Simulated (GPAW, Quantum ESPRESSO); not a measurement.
# Near-edge structure at the O K edge of RbHO (P2_1/m), part 5 of 5

Aim: the O K edge of RbHO (P2_1/m) by two routes, a Lanczos recursion (XSpectra) and a sum over empty bands (GPAW), to see which features are robust.

Quantum ESPRESSO 7.5 and GPAW 26.7.0; core-hole supercells, plane-wave PAW LDA.

So far. Step 12 (The field without a hole (GPAW)): The mesh shows a gap of 3.00 eV, so the hole is first treated in a charged cell, without the excited electron. Step 13 (Spectrum without a core hole, O atom 3 (GPAW)): Main maxima below 24 eV (height): 3.3 eV (1.89), 6.5 eV (1.60) and 16.3 eV (1.18). 

**15. Spectrum with FCH, O atom 3 (GPAW)**

Level of this step: X-ray absorption from dipole matrix elements to empty bands, plane-wave PAW LDA (GPAW).

The holes are 5.9 Å apart. The excited electron is left out and a uniform background balances the charge. After the field has converged, empty bands are computed with the density fixed and the dipole matrix elements are summed.

xas.py reads:

```python
import numpy as np
from ase import Atoms
from ase.parallel import parprint, paropen
from gpaw import GPAW, PW, FermiDirac, Mixer, MixerDif, setup_paths
from gpaw.test import gen
setup_paths.insert(0, '.')
gen('O', name='fch1s', xcname='LDA', corehole=(1, 0, 1), write_xml=True)
from gpaw.mpi import world
world.barrier()

atoms = Atoms('Rb4O4H4',
    cell=[[-4.17235912, 4.15620205, 0],
     [-4.17235912, -4.15620205, 0],
     [2.71667724, 0, 5.77172594]],
    scaled_positions=[[0.31752772, 0.56752772, 0.71171869],
     [0.81752773, 0.06752772, 0.71171869],
     [0.18247227, 0.93247227, 0.28828131],
     [0.68247227, 0.43247228, 0.28828131],
     [0.15457447, 0.40457447, 0.23010741],
     [0.65457447, 0.90457447, 0.23010741],
     [0.34542553, 0.09542553, 0.76989259],
     [0.84542553, 0.59542553, 0.76989259],
     [0.15274961, 0.40274961, 0.07765031],
     [0.65274961, 0.90274961, 0.07765031],
     [0.34725039, 0.0972504, 0.92234969],
     [0.84725039, 0.59725039, 0.92234969]],
    pbc=True)
atoms.calc = calc = GPAW(legacy_gpaw=True, mode=PW(500, force_complex_dtype=True), xc='LDA', setups={4: 'fch1s'},
    kpts={'size': (3, 3, 3), 'gamma': True}, occupations=FermiDirac(0.02),
    charge=0, mixer=Mixer(0.1, 5, 50), maxiter=150,
    convergence={'density': 0.0001, 'eigenstates': 1e-6}, txt='scf.txt')
energy = atoms.get_potential_energy() + calc.get_reference_energy()
ef = calc.get_fermi_level()
out = dict(energy=energy, fermi=ef, forces=atoms.get_forces().tolist())
parprint(f'all-electron energy {energy:.4f} eV, Fermi level {ef:.4f} eV')
ev = np.array([[calc.get_eigenvalues(k, s) for k in range(len(calc.get_ibz_k_points()))] for s in range(calc.get_number_of_spins())])
out['homo'], out['lumo'], out['counts'] = ev[ev < ef].max(), ev[ev > ef].min(), sorted(set((ev < ef).sum((0, 2)).tolist()))
out['filled'] = (ev[:, 0] < ef).sum(1).tolist()

from ase.units import Ha
from gpaw.xas import dipole_matrix_elements
nb = int(calc.get_number_of_electrons() / 2) + 122
top, nb = nb, nb + 8 + nb // 12
nscf = calc.fixed_density(kpts={'size': (4, 4, 4), 'gamma': True}, nbands=nb,
    convergence={'bands': top, 'eigenstates': 5e-3}, maxiter=60, txt='nscf.txt')
cell = atoms.cell.array
ops = [cell.T @ U.T @ np.linalg.inv(cell.T) for U in nscf.wfs.kd.symmetry.op_scc]
filled = [32]  # bands filled in the ground state, by spin
E = np.arange(-6, 34, 0.1)
fwhm = np.interp(E, [4, 25], [0.9, 3.5])
Y, X, zero, highest = 0, 0, 1e9, 1e9
for spin in range(nscf.get_number_of_spins()):
    wfs = nscf.wfs
    mine = wfs.bd.get_slice()  # this rank's bands
    A = dipole_matrix_elements(wfs.setups[4])
    eps = np.zeros((wfs.kd.nibzkpts, nb))
    d = np.zeros((3, A.shape[1], wfs.kd.nibzkpts, nb), complex)
    for kpt in wfs.kpt_u:
        if kpt.s == spin and 4 in kpt.P_ani:
            eps[kpt.k, mine] = kpt.eps_n * Ha
            d[:, :, kpt.k, mine] = (kpt.weight * wfs.nspins / 2) ** 0.5 * np.inner(A, kpt.P_ani[4])
    world.sum(eps)
    world.sum(d)
    T = np.einsum('amkn,bmkn->abkn', d, d.conj()).real
    T = sum(np.einsum('ai,ijkn,bj->abkn', R, T, R) for R in ops) / len(ops)
    empty = np.ones_like(eps, bool) & (np.arange(nb) >= filled[spin])
    zero, highest = min(zero, eps[empty].min()), min(highest, eps[:, top - 1].min())
    lines = [(eps, T, empty)] if spin == 0 else lines + [(eps, T, empty)]
for eps, T, empty in lines:
    f = np.einsum('aakn->akn', T).reshape(3, -1)
    x = eps.ravel() - zero
    w = np.interp(x, E, fwhm) / 2.35482
    g = np.exp(-0.5 * ((E[:, None] - x) / w) ** 2) / (w * (2 * np.pi) ** 0.5)
    Y = Y + (f * empty.ravel()) @ g.T
    X = X + (f * ~empty.ravel()) @ g.T
out.update(E=E.round(2).tolist(), xas=Y.tolist(), xes=X.tolist(), zero=zero, valid=highest - zero, nk=len(eps), nb=nb)
for i in range(0, len(E), 10):
    parprint(f'{E[i]:7.2f}', *(f'{v:10.3e}' for v in Y[:, i]))
import json
with paropen('out.json', 'w') as f:
    json.dump(out, f)
```

Launch:

```
$ OMP_NUM_THREADS=1 mpirun -n 4 gpaw python xas.py
```

Numbers of over 12 decimals in the logs are rounded to 6 here.

The program printed:

```text
Input parameters:
  convergence: {density: 0.0001,
                eigenstates: 1e-06}
  kpts: {gamma: True,
         size: (3, 3, 3)}
  maxiter: 150
  mixer: {backend: pulay,
          beta: 0.1,
          method: separate,
          nmaxold: 5,
          weight: 50}
  mode: {ecut: 500.0,
         force_complex_dtype: True,
         name: pw}
  occupations: {fixmagmom: False,
                name: fermi-dirac,
                width: 0.02}
  setups: {4: fch1s}

Initialize ...

[... PAW data sets ...]

Reference energy: -331636.508223  # eV

Spin-paired calculation

[... convergence settings ...]
Symmetries present (total): 1
  [... symmetry matrices ...]

27 k-points: 3 x 3 x 3 Monkhorst-Pack grid
14 k-points in the irreducible part of the Brillouin zone
       k-points in crystal coordinates                weights
   0:     0.00000000    0.00000000    0.00000000          1/27
   1:     0.00000000    0.00000000    0.33333333          2/27
   2:     0.00000000    0.33333333   -0.33333333          2/27
   3:     0.00000000    0.33333333    0.00000000          2/27
   4:     0.00000000    0.33333333    0.33333333          2/27
   5:     0.33333333   -0.33333333   -0.33333333          2/27
   6:     0.33333333   -0.33333333    0.00000000          2/27
   7:     0.33333333   -0.33333333    0.33333333          2/27
   8:     0.33333333    0.00000000   -0.33333333          2/27
   9:     0.33333333    0.00000000    0.00000000          2/27
          ...
  13:     0.33333333    0.33333333    0.33333333          2/27

Wave functions: Plane wave expansion
  Cutoff energy: 500.000 eV
  Number of coefficients (min, max): 5068, 5092
  Pulay-stress correction: 0.000000 eV/Ang^3 (de/decut=0.000000)
  Using FFTW library
  Wavefunction extrapolation:
    Improved wavefunction reuse through dual PAW basis

Occupation numbers: Fermi-Dirac:
  width: 0.0200  # eV

Eigensolver
   Davidson(niter=2)

Densities:
  Coarse grid: 32*32*35 grid
  Fine grid: 64*64*70 grid
  Total Charge: 1.000000

Density mixing:
  Method: separate
  Backend: pulay
  Linear mixing parameter: 0.1
  old densities: 5
  Width of damping distribution: 1.1
  Damping of long wavelength oscillations: 50

[... Hamiltonian set-up ...]
Number of atoms: 12
Number of atomic orbitals: 40
Number of bands in calculation: 40
Number of valence electrons: 64
Bands to converge: occupied

... initialized

Initializing position-dependent things.

Density initialized from atomic densities
Creating initial wave functions:
  40 bands from LCAO basis set

                H     Rb   H
               O          O

                   Rb
                Rb

         O          O
        H    Rb    H

Atomic positions and initial magnetic moments

Positions:
   0 Rb    -1.759259   -1.039051    4.107845    ( 0.0000,  0.0000,  0.0000)
   1 Rb    -1.759259    3.117152    4.107845    ( 0.0000,  0.0000,  0.0000)
   2 Rb    -3.868782   -3.117152    1.663881    ( 0.0000,  0.0000,  0.0000)
   3 Rb    -3.868782    1.039050    1.663881    ( 0.0000,  0.0000,  0.0000)
   4 O     -1.707843   -1.039051    1.328117    ( 0.0000,  0.0000,  0.0000)
   5 O     -5.880202   -1.039051    1.328117    ( 0.0000,  0.0000,  0.0000)
   6 O      0.252161    1.039051    4.443609    ( 0.0000,  0.0000,  0.0000)
   7 O     -3.920198    1.039051    4.443609    ( 0.0000,  0.0000,  0.0000)
   8 H     -2.106791   -1.039051    0.448176    ( 0.0000,  0.0000,  0.0000)
   9 H     -6.279151   -1.039051    0.448176    ( 0.0000,  0.0000,  0.0000)
  10 H      0.651109    1.039050    5.323550    ( 0.0000,  0.0000,  0.0000)
  11 H     -3.521250    1.039051    5.323550    ( 0.0000,  0.0000,  0.0000)

Unit cell:
           periodic     x           y           z      points  spacing
  1. axis:    yes   -4.172359    4.156202    0.000000    32     0.1747
  2. axis:    yes   -4.172359   -4.156202    0.000000    32     0.1747
  3. axis:    yes    2.716677    0.000000    5.771726    35     0.1649

  Lengths:   5.889193   5.889193   6.379119
  Angles:  107.560904 107.560904  89.777697

Effective grid spacing dv^(1/3) = 0.1774

iter:   1   -90.080303
iter:   2   -84.262863   -1.16  -0.95
iter:   3   -77.286451   -0.82  -1.04
iter:   4   -76.519120   -1.90  -1.27
iter:   5   -76.160302   -1.80  -1.42
iter:   6   -76.097290   -1.86  -1.74
iter:   7   -76.055390   -3.01  -2.03
iter:   8   -76.046389   -3.40  -2.26
iter:   9   -76.044892c  -3.64  -2.45
iter:  10   -76.044729c  -5.05  -2.91
iter:  11   -76.044618c  -4.74  -2.99
iter:  12   -76.044580c  -5.30  -3.21
iter:  13   -76.044537c  -6.20c -3.36
iter:  14   -76.044524c  -6.11c -3.46
iter:  15   -76.044516c  -6.08c -3.60
iter:  16   -76.044515c  -5.91  -4.04c
iter:  17   -76.044509c  -7.11c -4.06c

Converged after 17 iterations.

Dipole moment: (0.194900, -0.302458, -1.010421) |e|*Ang

Energy contributions relative to reference atoms: (reference = -331636.508223)

Kinetic:        +37.716096
Potential:      -53.078457
External:        +0.000000
XC:             -60.727110
Entropy (-ST):   -0.000000
Local:           +0.044961
SIC:             +0.000000
--------------------------
Free energy:    -76.044509
Extrapolated:   -76.044509

Showing only first 2 kpts
 Kpt  Band  Eigenvalues  Occupancy
  0    30      1.58856    2.00000
  0    31      1.65002    2.00000
  0    32      3.99951    0.00000
  0    33      6.36670    0.00000

  1    30      1.54342    2.00000
  1    31      1.69136    2.00000
  1    32      4.72819    0.00000
[...]
Fermi level: 2.35332

Gap: 2.308 eV
Transition (v -> c):
  (s=0, k=1, n=31, [0.00, 0.00, 0.33]) -> (s=0, k=0, n=32, [0.00, 0.00, 0.00])
Direct/indirect transitions are different
Direct gap: 2.349 eV
Transition at: (s=0, k=0, n=31, [0.00, 0.00, 0.00])

Forces in eV/Ang:
  0 Rb   -0.13605    0.00000    0.32383
  1 Rb    0.19896   -0.00000   -0.34544
  2 Rb   -0.02544   -0.02512    0.20280
  3 Rb   -0.02544    0.02512    0.20280
  4 O    -0.24584    0.00000   -0.48739
  5 O     0.37768    0.00000    0.79105
  6 O    -0.36315   -0.44356   -0.52379
  7 O    -0.36315    0.44356   -0.52379
  8 H     0.09771   -0.00000   -0.06856
  9 H    -0.24993   -0.00000   -0.72594
 10 H     0.36743    0.35757    0.57854
 11 H     0.36743   -0.35757    0.57854
Scalar-relativistic atomic LDA calculation for O (Oxygen, Z=8)
Core hole in 1s state (1s occupation: 1.0)
300 radial gridpoints.
|------------------------------------------------|
|------------------------------------------------|
[... the atom generator's iteration count ...]

Energy contributions:
-------------------------
Kinetic:      +54.046737
XC:            -5.876031
Potential:   -102.458324
-------------------------
Total:        -54.287618

state      eigenvalue         ekin         rmax
-----------------------------------------------
1s^1.0 :   -21.731873    30.611423        0.127
2s^2.0 :    -1.594915     4.066245        0.801
2p^4.0 :    -1.067100     3.825706        0.682
-----------------------------------------------
(units: Bohr and Hartree)

Generating PAW setup
Kinetic energy of the core from tauc = 30.636371
Cutoffs:
rc(s)=1.300
rc(p)=1.130
rc(d)=1.170
rc(vbar)=1.300
rc(comp)=1.260
rc(nct)=1.300

Kinetic energy of the core states: 30.611423
Charge: 1.0
Core electrons: 1.0
Valence electrons: 6.0
Pseudo-core charge: 0.000198
Shape function alpha=6.299
Pseudo-electron charge 5.280306
state    eigenvalue         norm
--------------------------------
2s(2) :    -1.594915     1.065643
*s    :    -0.594915
2p(4) :    -1.067100     0.787205
*p    :    -0.067100
*d    :     0.000000
--------------------------------

Diagonalizing with gridspacing h=0.050

state   all-electron     PAW
-------------------------------
2s:      -1.594915    -1.596334
2p:      -1.067100    -1.073375
*d:                   -0.060686
*f:                   -0.013559
-------------------------------
all-electron energy -331712.5527 eV, Fermi level 2.3533 eV
[...]
31.00  4.399e-05  4.104e-05  4.280e-05
  32.00  4.320e-05  4.081e-05  4.377e-05
  33.00  4.395e-05  4.295e-05  4.550e-05
```

The O K spectrum, O atom 3, full core hole (charged cell) (energy from the lowest empty level; intensity scaled to a mean of 1 over the first 20 eV; polarised curves are means over the symmetry-equivalent atoms):

```csv
E (eV),isotropic,ε ∥ x,ε ∥ y,ε ∥ z
-2.0,0.00,0.00,0.00,0.00
-1.0,0.00,0.00,0.00,0.00
0.0,0.10,0.06,0.01,0.23
1.0,1.60,0.88,0.07,3.86
2.0,0.88,0.62,0.38,1.64
3.0,1.75,1.85,1.75,1.66
4.0,1.24,1.11,1.19,1.42
5.0,0.99,0.96,0.75,1.25
6.0,1.58,1.50,1.43,1.81
7.0,1.06,0.91,1.07,1.18
8.0,1.04,1.07,0.65,1.40
9.0,1.06,1.02,0.49,1.66
10.0,0.73,0.65,0.46,1.09
11.0,0.71,0.60,0.70,0.85
12.0,0.76,0.58,0.84,0.86
13.0,0.76,0.65,0.77,0.85
14.0,0.80,0.76,0.78,0.85
15.0,0.97,0.99,0.94,0.98
16.0,1.06,1.10,0.96,1.12
17.0,0.95,0.92,0.82,1.10
18.0,0.79,0.72,0.68,0.96
19.0,0.72,0.66,0.66,0.83
20.0,0.72,0.69,0.70,0.78
21.0,0.76,0.73,0.76,0.78
22.0,0.79,0.78,0.82,0.77
23.0,0.81,0.83,0.87,0.73
24.0,0.81,0.85,0.88,0.70
25.0,0.80,0.84,0.85,0.71
26.0,0.78,0.81,0.81,0.73
27.0,0.76,0.78,0.77,0.73
28.0,0.73,0.75,0.72,0.72
29.0,0.69,0.72,0.68,0.68
30.0,0.65,0.68,0.64,0.64
31.0,0.63,0.65,0.60,0.63
32.0,0.63,0.64,0.60,0.64
```

Main maxima below 24 eV (height): 1.3 eV (1.88), 3.0 eV (1.75), 5.9 eV (1.60), 8.5 eV (1.14), 15.9 eV (1.06) and 23.5 eV (0.82). 

The hole costs E(hole) − E(ground) = 530.58 eV, and the lowest empty level of the hole cell on the spectrum's mesh lies at 4.00 eV, which puts the zero at 534.58 eV. With the free-atom term of -8.83 eV for this edge, the photon energy is 525.75 eV.

**16. Excitation energy, O atom 3 (GPAW)**

With the excited electron kept in the cell the system stays neutral, and the energy difference is an excitation energy by itself. In a small cell that electron takes up a good share of the lowest empty band, or all of one, which shifts the value from the true onset.

Changed against the first core-hole run: core hole to XCH, with the smearing that suits a partly filled band.

scf.py reads:

```python
import numpy as np
from ase import Atoms
from ase.parallel import parprint, paropen
from gpaw import GPAW, PW, FermiDirac, Mixer, MixerDif, setup_paths
from gpaw.test import gen
setup_paths.insert(0, '.')
gen('O', name='fch1s', xcname='LDA', corehole=(1, 0, 1), write_xml=True)
from gpaw.mpi import world
world.barrier()

atoms = Atoms('Rb4O4H4',
    cell=[[-4.17235912, 4.15620205, 0],
     [-4.17235912, -4.15620205, 0],
     [2.71667724, 0, 5.77172594]],
    scaled_positions=[[0.31752772, 0.56752772, 0.71171869],
     [0.81752773, 0.06752772, 0.71171869],
     [0.18247227, 0.93247227, 0.28828131],
     [0.68247227, 0.43247228, 0.28828131],
     [0.15457447, 0.40457447, 0.23010741],
     [0.65457447, 0.90457447, 0.23010741],
     [0.34542553, 0.09542553, 0.76989259],
     [0.84542553, 0.59542553, 0.76989259],
     [0.15274961, 0.40274961, 0.07765031],
     [0.65274961, 0.90274961, 0.07765031],
     [0.34725039, 0.0972504, 0.92234969],
     [0.84725039, 0.59725039, 0.92234969]],
    pbc=True)
atoms.calc = calc = GPAW(legacy_gpaw=True, mode=PW(500, force_complex_dtype=True), xc='LDA', setups={4: 'fch1s'},
    kpts={'size': (3, 3, 3), 'gamma': True}, occupations=FermiDirac(0.04),
    charge=-1, mixer=Mixer(0.1, 5, 50), maxiter=150,
    convergence={'density': 0.0001, 'eigenstates': 1e-6}, txt='scf.txt')
energy = atoms.get_potential_energy() + calc.get_reference_energy()
ef = calc.get_fermi_level()
out = dict(energy=energy, fermi=ef, forces=atoms.get_forces().tolist())
parprint(f'all-electron energy {energy:.4f} eV, Fermi level {ef:.4f} eV')
ev = np.array([[calc.get_eigenvalues(k, s) for k in range(len(calc.get_ibz_k_points()))] for s in range(calc.get_number_of_spins())])
out['homo'], out['lumo'], out['counts'] = ev[ev < ef].max(), ev[ev > ef].min(), sorted(set((ev < ef).sum((0, 2)).tolist()))
out['filled'] = (ev[:, 0] < ef).sum(1).tolist()
import json
with paropen('out.json', 'w') as f:
    json.dump(out, f)
```

Launch:

```
$ OMP_NUM_THREADS=1 mpirun -n 4 gpaw python scf.py
```

The program printed:

```text
Input parameters:
  charge: -1
  convergence: {density: 0.0001,
                eigenstates: 1e-06}
  kpts: {gamma: True,
         size: (3, 3, 3)}
  maxiter: 150
  mixer: {backend: pulay,
          beta: 0.1,
          method: separate,
          nmaxold: 5,
          weight: 50}
  mode: {ecut: 500.0,
         force_complex_dtype: True,
         name: pw}
  occupations: {fixmagmom: False,
[...]
2s(2) :    -1.594915     1.065643
*s    :    -0.594915
2p(4) :    -1.067100     0.787205
*p    :    -0.067100
*d    :     0.000000
--------------------------------

Diagonalizing with gridspacing h=0.050

state   all-electron     PAW
-------------------------------
2s:      -1.594915    -1.596334
2p:      -1.067100    -1.073375
*d:                   -0.060686
*f:                   -0.013559
-------------------------------
all-electron energy -331707.6210 eV, Fermi level 5.4159 eV
[key lines of the parts left out:]
Converged after 23 iterations.
Dipole moment: (0.017775, -0.167933, -0.823138) |e|*Ang
Free energy:    -71.119072
Fermi level: 5.41587
```

The total-energy difference is 535.51 eV. With the free-atom term of -8.83 eV for this edge, the photon energy is 526.68 eV.

**17. The two programs side by side**

The line shapes differ (Lorentzian half width 0.4 eV up to 4 eV, rising linearly to 1.75 eV at 25 eV (not a setting of the program: the run's 0.4 eV curve was folded afterwards with a further Lorentzian above 4 eV), against Gaussian full width 0.9 eV up to 4 eV, rising linearly to 3.5 eV at 25 eV), so both get a further Gaussian of 1.5 eV full width before they are compared; the Lorentzian tails remain.

```csv
E (eV),XSpectra,GPAW
-2.00,0.09,0.00
-1.25,0.14,0.01
-0.50,0.27,0.11
0.25,0.64,0.53
1.00,1.12,1.13
1.75,1.31,1.33
2.50,1.41,1.41
3.25,1.48,1.49
4.00,1.36,1.27
4.75,1.25,1.13
5.50,1.31,1.29
6.25,1.30,1.33
7.00,1.17,1.15
7.75,1.08,1.05
8.50,1.04,1.05
9.25,0.95,0.94
10.00,0.85,0.79
10.75,0.80,0.73
11.50,0.79,0.74
12.25,0.80,0.76
13.00,0.80,0.77
13.75,0.82,0.80
14.50,0.87,0.88
15.25,0.91,0.98
16.00,0.91,1.02
16.75,0.86,0.97
17.50,0.79,0.87
18.25,0.74,0.78
19.00,0.71,0.73
19.75,0.69,0.72
20.50,0.69,0.74
21.25,0.69,0.76
22.00,0.69,0.79
22.75,0.69,0.80
23.50,0.68,0.81
24.25,0.67,0.81
25.00,0.66,0.80
25.75,0.64,0.79
26.50,0.63,0.77
27.25,0.61,0.75
28.00,0.60,0.73
28.75,0.58,0.70
29.50,0.57,0.67
30.25,0.55,0.65
31.00,0.54,0.63
31.75,0.54,0.63
```

```csv
,XSpectra,GPAW
k mesh of the spectrum,4×4×4,4×4×4
cutoff (eV),680,500
"highest intensity below 16 eV after the common broadening, eV (height)",3.1 (1.49),3.1 (1.50)
"zero, corrected photon energy (eV)",525.6,525.7
"core time, hole field and spectrum",11 min,-
```

**18. With and without the hole**

XSpectra's curves. Both curves are counted from their own zero, so only the shift of weight within the empty states shows.

```csv
E (eV),no hole,FCH
-2.0,0.04,0.06
-1.0,0.06,0.11
0.0,0.11,0.31
1.0,0.30,1.40
2.0,0.85,0.99
3.0,1.51,1.58
4.0,1.16,1.29
5.0,1.07,1.07
6.0,1.36,1.54
7.0,1.42,1.15
8.0,1.37,1.05
9.0,1.20,1.07
10.0,0.95,0.76
11.0,0.94,0.76
12.0,0.82,0.75
13.0,0.77,0.80
14.0,0.71,0.78
15.0,0.97,1.04
16.0,1.36,1.13
17.0,1.06,0.87
18.0,0.89,0.73
19.0,0.77,0.68
20.0,0.71,0.72
21.0,0.76,0.70
22.0,0.75,0.77
23.0,0.79,0.78
24.0,0.73,0.75
25.0,0.76,0.75
26.0,0.71,0.68
27.0,0.73,0.68
28.0,0.69,0.65
29.0,0.69,0.60
30.0,0.64,0.57
31.0,0.54,0.51
32.0,0.58,0.51
```

With each curve scaled to its own mean, the area from −2 to 6 eV with the hole is 7.6 against 5.8, and the centre of weight from −1 to 20 eV moves by -0.9 eV: the hole pulls the absorber's empty states down.

**19. Summary of results**

```json
{
 "absorber and edge": "O K, atom 3 of the ground-state input (counted from 1)",
 "surroundings": "1 H at 0.97 Å, 1 Rb at 2.78 Å, 4 Rb at 2.91 to 3.02 Å and 1 Rb at 3.31 Å (7-fold, site symmetry m)",
 "highest intensity below 16 eV (XSpectra, narrow line)": "1.3 eV above the zero, height 1.69",
 "photon energy of the zero, with the added terms": "525.6 eV (raw 534.4 eV; LDA puts this hole about 4 eV below PBE, itself good to a few eV)"
}
```

In words: The two programs agree closely: 7 % r.m.s. remains over the first 14 eV after a relative shift of 0.0 eV, and their photon-energy zeros differ by 0.2 eV. In XSpectra the O K edge of atom 3, with 1 H at 0.97 Å, 1 Rb at 2.78 Å, 4 Rb at 2.91 to 3.02 Å and 1 Rb at 3.31 Å (7-fold, site symmetry m), has its highest intensity of the first 16 eV at 1.3 eV above the zero, near 527 eV in photon energy (LDA puts this hole about 4 eV below PBE, itself good to a few eV), 1.7 times the mean level of the first 20 eV (Lorentzian half width 0.4 eV). In XSpectra: With each curve scaled to its own mean, the area from −2 to 6 eV with the hole is 7.6 against 5.8, and the centre of weight from −1 to 20 eV moves by -0.9 eV: the hole pulls the absorber's empty states down. In GPAW: With each curve scaled to its own mean, the area from −2 to 6 eV with the hole is 7.5 against 5.7, and the centre of weight from −1 to 20 eV moves by -0.9 eV: the hole pulls the absorber's empty states down. In XSpectra the neutral-cell energy lies +0.9 eV from the charged-cell zero, a gap made of the charged-cell error and of where the added electron settles. In GPAW the neutral-cell energy lies +0.9 eV from the charged-cell zero, a gap made of the charged-cell error and of where the added electron settles. In XSpectra, at the O K edge of atom 3 polarisation matters most near 1.3 eV, where the curves differ by 3.7 on this scale. The holes are only 5.9 Å apart, so the shape is probably not converged with cell size; no larger cell was run here. Lifetime broadening is put in by hand, and intensities beyond about 20 eV depend on it and on the partial waves; weight that the partial waves miss at high energy is lost. The structure is a computed Materials Project entry and may be a hypothetical form.

[Banner, clock and machine lines of the logs are left out without a mark of their own.]

[Logs are printed without paths, hosts, clocks, repeated set-up lines and the standing remarks that a program may print on its own settings, such as how far it seeks lower states.]

[Hosts, paths, dates, database ids (printed as entryN), source tags and the programs' standing remarks are cut or masked in the printed files.]

[Lists of maxima count a maximum above −3 eV only where it reaches 4 % of the highest in the window and stands out from its surroundings by 2 % of it (1.5 % where it reaches 55 %); shoulders and weaker maxima are passed over, and of the rest the first, up to two pre-edge ones and the few strongest are named.]
